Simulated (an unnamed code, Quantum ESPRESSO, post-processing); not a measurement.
# Screening and band shifts of Ti2NCl2 MXene, 1 layer, part 5 of 7

How does Ti2NCl2 MXene, 1 layer respond to a gate-like field without added charge?

Quantum ESPRESSO 7.5; plane-wave DFT, vdW-DF-cx, GBRV ultrasoft pseudopotentials made under PBE; geometry and cross-check by the unnamed code with PAW datasets.

So far. Step 11 (SCF with pw.x: field 0.4 V/Å): The dipole goes from 0.0000 to 0.1362 e Å, 0.3404 e Å per V/Å. Step 12 (Electrostatic potential): The slope in the vacuum is 0.400 eV/Å for an applied 0.40 V/Å, as it should be.

## Step 13: Bands along a path: field 0.4 V/Å

The input, f3.bands.in:

```
&control
  prefix = 'f3.bands'
  outdir = './out'
  pseudo_dir = './pseudo'
  calculation = 'bands'
  tefield = .true.
  dipfield = .true.
/
&system
  ibrav = 0
  nat = 5
  ntyp = 3
  ecutwfc = 40
  ecutrho = 200
  input_dft = 'vdw-df-cx'
  occupations = 'smearing'
  smearing = 'fd'
  degauss = 0.004
  edir = 3
  emaxpos = 0.97
  eopreg = 0.04
  eamp = 0.00777876
  nbnd = 27
/
&electrons
  conv_thr = 1e-07
  mixing_beta = 0.4
  electron_maxstep = 120
  mixing_mode = 'local-TF'
/
ATOMIC_SPECIES
  Cl  35.4500  cl_pbe_v1.4.uspp.F.UPF
  Ti  47.8670  ti_pbe_v1.4.uspp.F.UPF
  N   14.0070  n_pbe_v1.2.uspp.F.UPF
CELL_PARAMETERS angstrom
  3.23399195550872 0.00000000000000 0.00000000000000
  -1.61699597775436 2.80071918910506 0.00000000000000
  0.00000000000000 0.00000000000000 22.85066623300000
ATOMIC_POSITIONS crystal
  Cl  0.333333333333 0.666666666667 0.381890484017
  Ti  0.666666666667 0.333333333333 0.455505861667
  N   0.000000000000 0.000000000000 0.500000001297
  Ti  0.333333333333 0.666666666667 0.544494138624
  Cl  0.666666666667 0.333333333333 0.618109514396
K_POINTS crystal_b
4
  0.0000000000 0.0000000000 0.0000000000 14
  0.5000000000 0.0000000000 0.0000000000 14
  0.3333333333 0.3333333333 0.0000000000 14
  0.0000000000 0.0000000000 0.0000000000 1
```

Run with:

```
cp -r out/f3.save out/f3.bands.save
cp out/f3.xml out/f3.bands.xml
OMP_NUM_THREADS=1 mpirun -n 4 pw.x -nk 4 -in f3.bands.in > f3.bands.out
```

Output:

```text
[banner, memory and clock lines left out]
Program PWSCF v.7.5 starts
[citation notice left out]

[...]
bravais-lattice index     =            0
     lattice parameter (alat)  =       6.1114  a.u.
     unit-cell volume          =    1396.7027 (a.u.)^3
     number of atoms/cell      =            5
     number of atomic types    =            3
     number of electrons       =        43.00
     number of Kohn-Sham states=           27
     kinetic-energy cutoff     =      40.0000  Ry
     charge density cutoff     =     200.0000  Ry
     Exchange-correlation= VDW-DF-CX
                           (   1   4  27   0   1   0   0)

[...]
PseudoPot. # 1 for Cl read from file:
     ./pseudo/cl_pbe_v1.4.uspp.F.UPF
     Pseudo is Ultrasoft + core correction, Zval =  7.0
     Generated by new atomic code, or converted to UPF format
     Using radial grid of  909 points,  6 beta functions with:
                l(1) =   0
                l(2) =   0
                l(3) =   1
                l(4) =   1
                l(5) =   2
                l(6) =   2
     Q(r) pseudized with  8 coefficients,  rinner =    1.300   1.300   1.300
                                                       1.300   1.300

     PseudoPot. # 2 for Ti read from file:
     ./pseudo/ti_pbe_v1.4.uspp.F.UPF
     Pseudo is Ultrasoft + core correction, Zval = 12.0
     Generated by new atomic code, or converted to UPF format
     Using radial grid of  851 points,  6 beta functions with:
                l(1) =   0
                l(2) =   0
                l(3) =   1
                l(4) =   1
                l(5) =   2
                l(6) =   2
     Q(r) pseudized with  6 coefficients,  rinner =    1.000   1.000   1.000
                                                       1.000   1.000

     PseudoPot. # 3 for N  read from file:
     ./pseudo/n_pbe_v1.2.uspp.F.UPF
     Pseudo is Ultrasoft + core correction, Zval =  5.0
     Generated by new atomic code, or converted to UPF format
     Using radial grid of  729 points,  4 beta functions with:
                l(1) =   0
                l(2) =   0
                l(3) =   1
                l(4) =   1
     Q(r) pseudized with  8 coefficients,  rinner =    0.900   0.900   0.900

     atomic species   valence    mass     pseudopotential
     Cl                7.00    35.45000     Cl( 1.00)
     Ti               12.00    47.86700     Ti( 1.00)
     N                 5.00    14.00700     N ( 1.00)

     No symmetry found

[...]
number of k points=    43  Fermi-Dirac smearing, width (Ry)=  0.0040
[...]
Dense  grid:    66753 G-vectors     FFT dimensions: (  27,  27, 200)

     Smooth grid:    47849 G-vectors     FFT dimensions: (  25,  25, 180)

     Check: negative core charge=   -0.000002

     The potential is recalculated from file :
     ./out/f3.bands.save/charge-density

     negative rho (up, down):  3.498E-02 0.000E+00

     %%%%%%%%%%%%%%%%%%%%%%%%%%%%%%%%%%%%%%%%%%%%%%%%%%%%%%%%%%%%%%%%%%%%%%%%
     %                                                                      %
     % You are using vdW-DF, which was implemented by the Thonhauser group. %
     % possible and the two reviews that describe the various versions:     %
     %                                                                      %
     %                                                                      %
     % If you are calculating stress with vdW-DF, please also cite:         %
     %                                                                      %
     %                                                                      %
     %%%%%%%%%%%%%%%%%%%%%%%%%%%%%%%%%%%%%%%%%%%%%%%%%%%%%%%%%%%%%%%%%%%%%%%%

     %%%%%%%%%%%%%%%%%%%%%%%%%%%%%%%%%%%%%%%%%%%%%%%%%%%%%%%%%%%%%%%%%%%%%%%%
     %                                                                      %
     %  vdW-DF NEWS:                                                        %
     %                                                                      %
     %  * vdW-DF3 is now available. DOI: 10.1021/acs.jctc.0c00471           %
     %    use with input_dft = 'vdW-DF3-opt1' or 'vdW-DF3-opt2'             %
     %                                                                      %
     %  * Unscreened and range-separated hybrid vdW-DF-cx functionals       %
     %    DOI: 10.1063/1.4986522 and 10.1088/1361-648X/ac2ad2               %
     %    use with input_dft = 'vdW-DF-cx0'    and 'vdW-DF-ahcx'            %
     %  * Unscreened and range-separated hybrid vdW-DF2-b86r functionals    %
     %    DOI: 10.1063/1.4986522 and DOI: 10.1103/PhysRevX.12.041003        %
     %    use with input_dft = 'vdW-DF2-br0' and 'vdW-DF2-ahbr'             %
     %                                                                      %
     %%%%%%%%%%%%%%%%%%%%%%%%%%%%%%%%%%%%%%%%%%%%%%%%%%%%%%%%%%%%%%%%%%%%%%%%

     Adding external electric field

     Computed dipole along edir(3) :
        Dipole                0.2573 Ry au,          0.6540 Debye
        Dipole field          0.0023 Ry au,

        E field amplitude [Ha a.u.]:  7.7788E-03
        Potential amp.        0.4530 Ry
        Total length         41.4542 bohr

     Starting wfcs are   32 randomized atomic wfcs

     Band Structure Calculation
     Davidson diagonalization with overlap

     ethr =  2.33E-10,  avg # of iterations = 53.0

     End of band structure calculation

          k = 0.0000 0.0000 0.0000 (  5967 PWs)   bands (ev):

   -56.3252 -56.2048 -32.9163 -32.5130 -32.5130 -32.4473 -32.4017 -32.4017
   -16.3233 -16.0708 -14.2966  -6.0502  -4.4687  -4.2456  -4.2456  -2.8518
    -2.1950  -2.1950  -1.6254  -1.6254   0.5315   0.5315   1.7367   1.8616
     2.4660   2.6576   2.6576

          k = 0.0357 0.0206 0.0000 (  5961 PWs)   bands (ev):

   -56.3245 -56.2048 -32.9153 -32.5212 -32.5146 -32.4430 -32.4039 -32.4015
   -16.3113 -16.0608 -14.2933  -6.0303  -4.5753  -4.2387  -4.1360  -2.8727
    -2.2373  -2.2059  -1.7086  -1.6523   0.5199   0.5575   1.7364   1.8853
     2.4319   2.6606   2.7236

[...]
```

Band numbers count within the set of bands kept for display. The electronic bands at the labelled points (eV, zero at the Fermi level; # counts the bands kept):

| point | #8 | #9 | #10 | #11 | #12 | #13 | #14 | #15 |
| --- | --- | --- | --- | --- | --- | --- | --- | --- |
| Γ | -2.91 | -2.91 | -0.75 | -0.75 | 0.45 | 0.58 | 1.18 | 1.37 |
| halfway | -3.92 | -3.61 | -1.50 | 0.09 | 0.46 | 1.14 | 1.49 | 1.63 |
| M | -4.25 | -3.94 | -2.10 | 0.99 | 1.17 | 1.68 | 1.74 | 1.78 |
| halfway | -4.76 | -4.42 | -1.34 | 0.56 | 0.75 | 1.60 | 1.84 | 2.10 |
| K | -5.08 | -4.42 | -0.07 | -0.06 | 0.00 | 1.78 | 1.78 | 1.88 |
| halfway | -4.20 | -4.11 | -1.17 | -0.41 | 0.96 | 1.28 | 1.34 | 1.95 |
| Γ | -2.91 | -2.91 | -0.75 | -0.75 | 0.45 | 0.58 | 1.18 | 1.37 |

Upper empty bands that drop with the field can be states of the vacuum, held by the sawtooth; they depend on the cell's width.

## Step 14: Valence density

plot_num = 0 writes the valence density.

The input, f0.rho.in:

```
&inputpp
  prefix = 'f0'
  outdir = './out'
  filplot = 'f0.rho.dat'
  plot_num = 0
/
```

Run with:

```
OMP_NUM_THREADS=1 mpirun -n 4 pp.x -in f0.rho.in > f0.rho.out
```

Output:

```text
[banner, memory and clock lines left out]
Program POST-PROC v.7.5 starts

          URL

     ./out/f0.save/

     IMPORTANT: XC functional enforced from input :
     Exchange-correlation= VDW-DF-CX
                           (   1   4  27   0   1   0   0)
     Any further DFT definition will be discarded
     Please, verify this is what you really want

     Check: negative core charge=   -0.000002

     negative rho (up, down):  3.499E-02 0.000E+00

     %%%%%%%%%%%%%%%%%%%%%%%%%%%%%%%%%%%%%%%%%%%%%%%%%%%%%%%%%%%%%%%%%%%%%%%%
     %                                                                      %
     % You are using vdW-DF, which was implemented by the Thonhauser group. %
     % possible and the two reviews that describe the various versions:     %
     %                                                                      %
     %                                                                      %
     % If you are calculating stress with vdW-DF, please also cite:         %
     %                                                                      %
     %                                                                      %
     %%%%%%%%%%%%%%%%%%%%%%%%%%%%%%%%%%%%%%%%%%%%%%%%%%%%%%%%%%%%%%%%%%%%%%%%

     %%%%%%%%%%%%%%%%%%%%%%%%%%%%%%%%%%%%%%%%%%%%%%%%%%%%%%%%%%%%%%%%%%%%%%%%
     %                                                                      %
     %  vdW-DF NEWS:                                                        %
     %                                                                      %
     %  * vdW-DF3 is now available. DOI: 10.1021/acs.jctc.0c00471           %
     %    use with input_dft = 'vdW-DF3-opt1' or 'vdW-DF3-opt2'             %
     %                                                                      %
     %  * Unscreened and range-separated hybrid vdW-DF-cx functionals       %
     %    DOI: 10.1063/1.4986522 and 10.1088/1361-648X/ac2ad2               %
     %    use with input_dft = 'vdW-DF-cx0'    and 'vdW-DF-ahcx'            %
     %  * Unscreened and range-separated hybrid vdW-DF2-b86r functionals    %
     %    DOI: 10.1063/1.4986522 and DOI: 10.1103/PhysRevX.12.041003        %
     %    use with input_dft = 'vdW-DF2-br0' and 'vdW-DF2-ahbr'             %
     %                                                                      %
     %%%%%%%%%%%%%%%%%%%%%%%%%%%%%%%%%%%%%%%%%%%%%%%%%%%%%%%%%%%%%%%%%%%%%%%%

     Adding external electric field

     Computed dipole along edir(3) :
        Dipole                0.0000 Ry au,          0.0000 Debye
        Dipole field          0.0000 Ry au,

        Potential amp.       -0.0000 Ry
        Total length         41.4542 bohr

     Calling punch_plot, plot_num =   0
     Writing data to file  f0.rho.dat
     Message from routine chdens:
     namelist plot not found or invalid, exiting

Note: The following floating-point exceptions are signalling: IEEE_UNDERFLOW_FLAG
Note: The following floating-point exceptions are signalling: IEEE_UNDERFLOW_FLAG
Note: The following floating-point exceptions are signalling: IEEE_UNDERFLOW_FLAG
Note: The following floating-point exceptions are signalling: IEEE_UNDERFLOW_FLAG
```

Read from the output:

- electrons by integration: 43.00 e

The valence density, planar mean oscillates, so the rows of the table below give means over windows of 1.49 Å about each position, cut where the curve ends. Its maxima inside the range that stand out by 2 % of the span (Å: e/Å³): 9.0: 0.544, 10.5: 1.22, 12.3: 1.22, 13.8: 0.544. Its minima: 9.6: 0.329, 11.8: 0.715, 13.3: 0.329.

Mean over planes. Valence density, planar mean against z; means over each step:

```csv
z (Å),"valence density, planar mean (e/Å³)"
5.21,6.6e-5
6.70,0.00820
8.19,0.334
9.68,0.640
11.17,0.854
12.66,0.847
14.15,0.458
15.64,0.0449
17.13,3.2e-4
18.62,3.8e-6
```

Valence density in the ca plane at fractional y = 0.333, with atoms of Ti and Cl within 0.2 Å of it. It is the smooth field of the valence electrons, not physical close to the nuclei.

Ten steps, logarithmic in the rise over the least value, from '0' (-0.2 e/Å³) to '9' (6.8 e/Å³), each cell a mean:
```
22222222222222222233444566544333456654322222
22222222222222222223335899853333466675432222
22222222222222222223335999953333566076432222
22222222222222222223334799743333467665322222
22222222222222222233444466544443455654322222
22222222222222222344544334444444334433222222
22222222222222222345554334455444333332222222
22222222222222222334444334444444344433222222
```
Columns run along c (16.0 Å, from fractional 0.07 to 0.77 of the cell), rows up along a (3.2 Å). Atoms in or near the plane, at fractional coordinates: Ti at (0.46, 0.67), Cl at (0.62, 0.67).

The density integrates to 43.000 electrons, as the 43 of the input ask.

## Step 15: Density by pp.x

The input, f2.rho.in:

```
&inputpp
  prefix = 'f2'
  outdir = './out'
  filplot = 'f2.rho.dat'
  plot_num = 0
/
```

Run with:

```
OMP_NUM_THREADS=1 mpirun -n 4 pp.x -in f2.rho.in > f2.rho.out
```

## Step 16: Charge moved by a field of 0.2 V/Å

Read from the output:

```
largest charge moved across a plane : 0.001112 e/Å²
dipole step                         : -1.360 eV
```

The planar mean oscillates, so the rows of the table below give means over windows of 1 Å about each position, cut where the curve ends. Its maxima inside the range that stand out by 2 % of the span (Å: e/Å³): 7.9: 7.6e-4, 10.4: 4.3e-4, 13.3: 2.8e-4. Its minima: 9.6: -2.8e-4, 12.5: -4.3e-4, 15.0: -7.7e-4.

The planar mean by z; means over each step:

z (Å), planar mean (e/Å³) and a bar from the least value:
```
        2    0.00000 ###############
        3    0.00000 ###############
        4    0.00000 ###############
        5    0.00000 ###############
        6    0.00004 ################
        7    0.00028 ######################
        8    0.00061 ##############################
        9    0.00005 #################
       10    0.00004 ################
       11    0.00009 #################
       12   -0.00014 ############
       13    0.00005 #################
       14   -0.00015 ############
       15   -0.00064 
       16   -0.00020 ###########
       17   -0.00003 ###############
       18    0.00000 ###############
       19    0.00000 ###############
       20    0.00000 ###############
```

Running integral, electrons below z against z:

z (Å), running integral, electrons below z (e/Å²) and a bar:
```
      3.0    0.00000 
      3.5    0.00000 
      4.0    0.00000 
      4.5    0.00000 
      5.0    0.00000 
      5.5    0.00001 
      6.0    0.00002 
      6.5    0.00005 #
      7.0    0.00013 ####
      7.5    0.00035 ##########
      8.0    0.00071 ###################
      8.5    0.00095 ##########################
      9.0    0.00104 ############################
      9.5    0.00097 ##########################
     10.0    0.00089 ########################
     10.5    0.00104 ############################
     11.0    0.00110 ##############################
     11.5    0.00111 ##############################
     12.0    0.00108 #############################
     12.5    0.00095 ##########################
     13.0    0.00091 #########################
     13.5    0.00103 ############################
     14.0    0.00101 ###########################
     14.5    0.00085 #######################
     15.0    0.00050 ##############
     15.5    0.00020 ######
     16.0    0.00007 ##
     16.5    0.00002 #
     17.0    0.00001 
     17.5    0.00000 
     18.0    0.00000 
     18.5    0.00000 
     19.0    0.00000
```

## Step 17: Polarisability from the dipole between 0 and 0.1 V/A

Numbers from this step:

| Property | Result |
| --- | --- |
| change of slope in the vacuum | 0.10000 eV/Å |
| polarisability a cell | 4.899 Å³ |
| sheet polarisability 4πα/A | 6.797 Å |

The change of the potential energy, second field less first by z:

```
z (Å)  change of the potential energy, second field less first (eV)
  0.0                                                        -0.401
  0.5                                                        -0.752
  1.0                                                        -0.702
  1.5                                                        -0.652
  2.0                                                        -0.602
  2.5                                                        -0.552
  3.0                                                        -0.502
  3.5                                                        -0.452
  4.0                                                        -0.402
  4.5                                                        -0.352
  5.0                                                        -0.302
  5.5                                                        -0.253
  6.0                                                        -0.203
  6.5                                                        -0.154
  7.0                                                        -0.107
  7.5                                                       -0.0666
  8.0                                                       -0.0384
  8.5                                                       -0.0255
  9.0                                                       -0.0205
  9.5                                                       -0.0170
 10.0                                                      -0.00888
 10.5                                                      -0.00152
 11.0                                                        7.2e-5
 11.5                                                       -3.7e-5
 12.0                                                        1.8e-4
 12.5                                                       0.00310
 13.0                                                        0.0118
 13.5                                                        0.0184
 14.0                                                        0.0216
 14.5                                                        0.0283
 15.0                                                        0.0454
 15.5                                                        0.0783
 16.0                                                         0.122
 16.5                                                         0.169
 17.0                                                         0.218
 17.5                                                         0.268
 18.0                                                         0.318
 18.5                                                         0.368
 19.0                                                         0.418
 19.5                                                         0.468
 20.0                                                         0.518
 20.5                                                         0.568
 21.0                                                         0.618
 21.5                                                         0.668
 22.0                                                         0.718
 22.5                                                         0.180
```

## Step 18: Dipole against field

Table of dipole along the normal, dipole moment by applied field:

```
applied field (V/Å)  dipole along the normal, dipole moment (e·Å)
              0.000                                             0
              0.100                                        0.0340
              0.200                                        0.0681
              0.400                                         0.136
```

(Part 5 of 7 ends here.)

[Logs are printed without paths, hosts, clocks, repeated set-up lines and the standing remarks that a program may print on its own settings, such as how far it seeks lower states.]

[Hosts, paths, dates, database ids (printed as entryN), source tags and the programs' standing remarks are cut or masked in the printed files.]

[Maps of the electrostatic potential energy from the unnamed code leave out the sawtooth potential of an applied field or a dipole correction, so their vacuum need not be flat; planar profiles and work functions include it.]
